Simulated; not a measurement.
# Mo_Al (0) in a 54-atom cell of AlN (F-43m), part 2 of 2

How does the lattice of AlN (F-43m) respond to Mo_Al at charge 0, and which states lie at the filling edge? The model is a cell of 54 host atoms with 1 Al taken out and 1 Mo put in.

Plane-wave PAW DFT, r2SCAN; relaxation and single points of a defect supercell.

So far: The structure; Relaxation, r2SCAN.

**3. Single point on the relaxed structure**

Level of this step: plane-wave PAW DFT, r2SCAN; single point of a neutral defect supercell on the structure relaxed with r2SCAN; PAW set soft_1.

The relaxed structure is kept and the sampling changed to a 2×2×2 shifted mesh. This run also reports how far each state near the gap is spread, and the spin density at the nuclei.

The sampling is now a 2×2×2 shifted mesh.

Input file q0_M1.point/input.yaml:

```yaml
crystal:
  checkpoint: "../q0_M1.relax.run"
  host: checkpoint
basis:
  ecutwfc: 500
  xc_grid: 2
hamiltonian:
  xc: r2scan
  pseudopotentials: { kind: paw, paw: { folder: soft_1 } }
kpoints:
  mp_grid: { grid: [2, 2, 2], shift: [0.5, 0.5, 0.5] }
magnetization:
  spin_polarized: true
  initial_magnetization: 1
  spin_locking: { lock_magnetization: hard }
scf:
  occupations: { method: fermi_dirac, width: 0.01 }
  max_iter: 60
output:
  forces: true
  eigenvalues: true
  charged_corrections:
    epsilon: 4.64
    static_epsilon: 8.51
    defect_position: [0.333333, 0.666667, 0.666667]
  eigenstates: { localisation: true }
  populations: true
  efg: {}
checkpoint:
  read: "../q0_M1.relax.run"
  write: "../q0_M1.point.run"
  compress: false
  write_wavefunctions: false
  write_every: 100000
```

Started as:

```console
dft run input.yaml --threads 4 --pin off --max-ram 7536MiB --backend cpu --events-out ev --progress --plain --runs-dir out
```

Numbers of over 12 decimals in the logs are rounded to 6 here.

Log:

```text
[...]
crystal.checkpoint: the structure is that of <dir>, a `relax` run, at its step 9: its result, under r2scan at a charge of 0 e; 54 atoms read, 1 with a starting moment; crystal.structure_sha256 for this input is
Mo: output.efg is read without spin–orbit coupling, which moves field gradients at and beside such atoms by some per cent and up to a factor of two; PAW files take it under magnetization.noncollinear and magnetization.spin_orbit
[...]
Crystal: 54 atoms, lattice volume = 563.102 Å³
Basis set: ecut = 500 eV, 14331 PW (Γ), exchange–correlation on 144×144×144 points (8 copies of the dense FFT grid, shifted against one another)
Bands: 168, of which v1, the nominal top of the filled ones, is band 114 counted from 1 (113 counted from 0)
Symmetry: 1 space group operations
[...]
k-points: 4 of 8 (time reversal used)
[...]
Stability of the state it starts from, as read at its close in the collinear treatment: not read, because the mixer in use, unlike msr1, does not test its closes by its own steps (another_mixer); its run was given moments
Starting moments: Σ|m| = 1 μB on 1 of 54 sites; this step starts from the density that it was given
[...]
SCF iter  10: F=-29489.168114 eV  HF=-29489.168114 eV  |F-HF|=3.13e-10  |Δ(HF+E_count)|=   2.84e-8  Δρ=1.35e-6 (↑1.28e-6 ↓1.35e-6)  dr2=2.63e-8  dr2_τ=3.47e-10  dr2_m=5.28e-10  M=1.000 μB ∫|m|=2.301 μB  ethr=4.41e-11  ⟨swp⟩=6.9  Hψ=4714  notcnv=0
SCF 1 converged in 10 iterations: F = -29489.168114 eV  dr2 = 2.63e-8
[...]
this state was not tested for a lower state beside it, because the mixer in use, unlike msr1, does not test its closes by its own steps (another_mixer; see scf.mixing.algorithm and scf.lower_state_search)
SCF converged after 10 iterations
Magnetization: 1.0000 μB (114.0000 up, 113.0000 down)
Absolute magnetization: 2.3410 μB (∫|ρ↑−ρ↓|, with the PAW one-centre terms)
[...]
Per-site moments (μB) at R_I (Å): [(-5.594029525656734e-5, 0.780408), (-0.000868174, 0.777648), (-0.000731076, 0.772683), [... 51 left out ...]
Free energy (F): -29489.168114 eV
[...]
Internal energy: -29489.168114 eV  (E = F + TS)
E sigma→0 (E₀):  -29489.168114 eV
Fermi energy:    10.442310 (↑ 10.065178, ↓ 10.573864) eV
[...]
--- Forces (eV/Å), atoms counted from 1 ---
  atom   1  Al     0.04636455     0.03680245     0.03849665
  atom   2  N     -0.04052403    -0.02494242    -0.02465918
  [... 14 atoms left out ...]
  atom  17  Al     0.07464333    -0.02517321    -0.02173310
  atom  18  N     -0.12983131     0.02112818     0.02219617
  [... 10 atoms left out ...]
  atom  29  Al    -0.01106619     0.07002546    -0.00281321
  atom  30  N      0.01653615    -0.11169371     0.01390204
  atom  31  Al     0.03700051     0.03779048     0.00592615
  [... 1 atom left out ...]
  atom  33  Al    -0.01204867    -0.00868150     0.07687149
  atom  34  N      0.02294771     0.02066131    -0.11928812
  atom  35  Mo     0.11458172     0.07362405     0.10406835
  atom  36  N     -0.09948956    -0.08172391    -0.08551685
  [... 16 atoms left out ...]
  atom  53  Al     0.00775996     0.03281312     0.03806329
  [... 1 atom left out ...]
  max |Σ_I F_I| component: 9.16e-3 eV/Å
--- PAW observables at the nuclei: V_zz in 10²¹ V/m², potentials from the cell's mean, atoms counted from 1 ---
  [... 32 lines on atoms farther from the defect left out ...]
  atom  17  Al V_zz =    +0.806033   η = 0.2573   by run symmetry: allowed
            electrostatic potential = -1231.257902 V   contact ρ = 10107.927651 e/Å³   contact ρ_s (e/Å³): all electrons +0.176530, valence +0.172536
  atom  18  N  V_zz =    -1.057207   η = 0.1176   by run symmetry: allowed
[...]
atom  29  Al V_zz =    +0.834246   η = 0.2791   by run symmetry: allowed
[...]
atom  30  N  V_zz =    -1.024080   η = 0.1947   by run symmetry: allowed
[...]
atom  31  Al V_zz =    +0.434636   η = 0.9576   by run symmetry: allowed
[...]
atom  33  Al V_zz =    +0.827869   η = 0.2687   by run symmetry: allowed
[...]
atom  34  N  V_zz =    -1.035474   η = 0.1649   by run symmetry: allowed
[...]
atom  35  Mo V_zz =   -14.393290   η = 0.0072   by run symmetry: allowed
[...]
atom  36  N  V_zz =    +0.727103   η = 0.0040   by run symmetry: allowed
[...]
atom  53  Al V_zz =    +0.429681   η = 0.9258   by run symmetry: allowed
[...]
--- Band table (eV; the first three rows and the last of 8) ---
[...]
[... further k-points left out ...]
--- Löwdin populations: 54 sites ---
  site symbol       q [e]    m [muB]
     0     Al      1.8869    -0.0009
     1      N      6.0482    -0.0012
  [... 14 atoms left out ...]
    16     Al      1.9395    -0.0500
    17      N      5.9061     0.0097
  [... 10 atoms left out ...]
    28     Al      1.9391    -0.0493
    29      N      5.9049     0.0104
    30     Al      1.9075     0.0014
  [... 1 atom left out ...]
    32     Al      1.9392    -0.0494
    33      N      5.9051     0.0102
    34     Mo     12.9705     1.3549
    35      N      5.9998    -0.0739
  [... 16 atoms left out ...]
    52     Al      1.9076     0.0016
  [... 1 atom left out ...]
  spilling = 0.007897 (of n_electrons = 227.000000)
```

The job ended after 1.8 min (4 threads of Arm Neoverse V1, shared host; peak memory 3.1 GiB; 7.1 min of CPU time).

Under r2SCAN at a 2×2×2 shifted mesh the largest force component on this structure is 0.13 eV/Å, so it isn't at rest in these settings.

States next to the filling edge at the first k-point, on the run's own zero (eigenstates.tsv). The participation number counts the atoms that a state is spread over, of 54; bands count from 0.

| spin | band | energy (eV) | occupation | participation | largest share on | share |
| --- | --- | --- | --- | --- | --- | --- |
| down | 107 | 6.673 | 1.00 | 27.7 | N54 | 0.06 |
| down | 108 | 6.765 | 1.00 | 30.9 | N24 | 0.06 |
| down | 109 | 6.766 | 1.00 | 30.8 | N54 | 0.07 |
| down | 110 | 6.988 | 1.00 | 24.9 | N54 | 0.07 |
| down | 111 | 6.989 | 1.00 | 24.8 | N54 | 0.07 |
| down | 112 | 10.141 | 1.00 | 6.9 | Mo35 | 0.34 |
| down | 113 | 11.245 | 0.00 | 3.6 | Mo35 | 0.52 |
| down | 114 | 11.252 | 0.00 | 3.6 | Mo35 | 0.52 |
| down | 115 | 11.618 | 0.00 | 4.7 | Mo35 | 0.44 |
| down | 116 | 11.620 | 0.00 | 4.7 | Mo35 | 0.43 |
| down | 117 | 12.210 | 0.00 | 46.9 | Al9 | 0.04 |
| up | 108 | 6.761 | 1.00 | 29.7 | N24 | 0.06 |
| up | 109 | 6.762 | 1.00 | 29.5 | N54 | 0.07 |
| up | 110 | 6.988 | 1.00 | 24.3 | N32 | 0.07 |
| up | 111 | 6.988 | 1.00 | 24.2 | N24 | 0.07 |
| up | 112 | 9.303 | 1.00 | 2.5 | Mo35 | 0.62 |
| up | 113 | 9.309 | 1.00 | 2.5 | Mo35 | 0.62 |
| up | 114 | 11.226 | 0.00 | 5.7 | Mo35 | 0.39 |
| up | 115 | 11.229 | 0.00 | 5.7 | Mo35 | 0.39 |
| up | 116 | 11.280 | 0.00 | 6.0 | Mo35 | 0.38 |
| up | 117 | 12.231 | 0.00 | 46.8 | Al9 | 0.04 |
| up | 118 | 12.409 | 0.00 | 50.7 | Mo35 | 0.03 |

Under r2SCAN at the first k-point of a 2×2×2 shifted mesh, the highest filled state is spin down, spread over 7 of 54 atoms, and the lowest empty one, 1.08 eV above it, is spin up, spread over 6 of 54 atoms.

Valence electrons by atom (Löwdin), nearest atoms first, with the excess over far atoms of the same element, which can also hold differences between inequivalent host sites (the log counts sites from 0):

| atom | distance from the centre (Å) | electrons | excess |
| --- | --- | --- | --- |
| Mo35 | 0.21 | 12.971 | - |
| N36 | 1.98 | 6.000 | -0.050 |
| N30 | 2.03 | 5.905 | -0.145 |
| N18 | 2.04 | 5.906 | -0.144 |
| N34 | 2.04 | 5.905 | -0.145 |
| Al17 | 3.08 | 1.939 | 0.051 |
| Al29 | 3.08 | 1.939 | 0.051 |
| Al33 | 3.08 | 1.939 | 0.051 |

The largest moments in the atoms' spheres: Mo35 0.77, N36 -0.03, N16 -0.02, N12 -0.02, N28 -0.02, N30 0.01 μB.

From the caveats of place-levels on the r2SCAN run of this state at a 2×2×2 shifted mesh, each cut to its opening words:

- charge 0 (1 μB): its alignment with the host at atomic sites is doubtful: the mean over the far sites moves by +0.0768 eV from their farther parts to their nearer, more than [...]
- charge 0 (1 μB): flagged: stability check not made

**4. Summary of results**

| Quantity | Value |
| --- | --- |
| charge | 0 |
| total moment | 1.00 μB, locked in the input |
| energy over the lowest state of this charge, uncorrected | 0.23 eV |
| energy gained in the first finished relaxation of this state as set up | 2.90 eV, from the randomly displaced start |
| largest displacement from the ideal sites | 0.21 Å |
| neighbours of Mo35 | N 1.98, N 1.98, N 1.98, N 2.19, Al 2.91, Al 2.92, Al 2.92 Å |
| move of Mo35 off its site | 0.21 Å |
| highest filled state at the first k-point | spin down, spread over 7 of 54 atoms |
| lowest empty state at the first k-point | 1.08 eV above it, spin up, spread over 6 of 54 atoms |
| largest moment in an atom's sphere | 0.77 μB on Mo35 |

In words: At charge 0 the cell relaxes by 2.90 eV from its start (a figure that depends in part on that start) in its first finished relaxation; after the last one (r2SCAN) atoms stand up to 0.21 Å from the ideal sites; at the first k-point the highest filled state is spread over 7 of 54 atoms and the lowest empty one lies 1.08 eV above it. place-levels (r2SCAN) holds charge 0 at 3 μB (lowest) and 1 μB (0.23 eV over the lowest), and puts (+1/0) at 3.11 eV and (0/−1) at 3.79 eV above the valence top, with a gap of 3.92 eV. Another run of this charge, with another spin or start, lies 0.23 eV lower under r2SCAN at a 2×2×2 shifted mesh, so this is not the ground state. The energy fell by 2.898 eV from the randomly displaced start; against the sites as typed, Mo35 ends farthest off, by 0.21 Å, once the mean shift is taken out. Limits: r2SCAN makes the gap too small and tends to spread out bound carriers; force components of up to 0.13 eV/Å remain in a run at the final settings.

[Logs are printed without paths, hosts, clocks, repeated set-up lines and the standing remarks that a program may print on its own settings, such as how far it seeks lower states.]

[Hosts, paths, dates, database ids (printed as entryN), source tags and the programs' standing remarks are cut or masked in the printed files.]

[A defect's name tells the site on which it was built; relaxed atoms can leave that site.]

[For some hosts the program warned that the k-mesh of the response run may be too coarse for force constants and the static dielectric constant; such warnings are not shown here.]
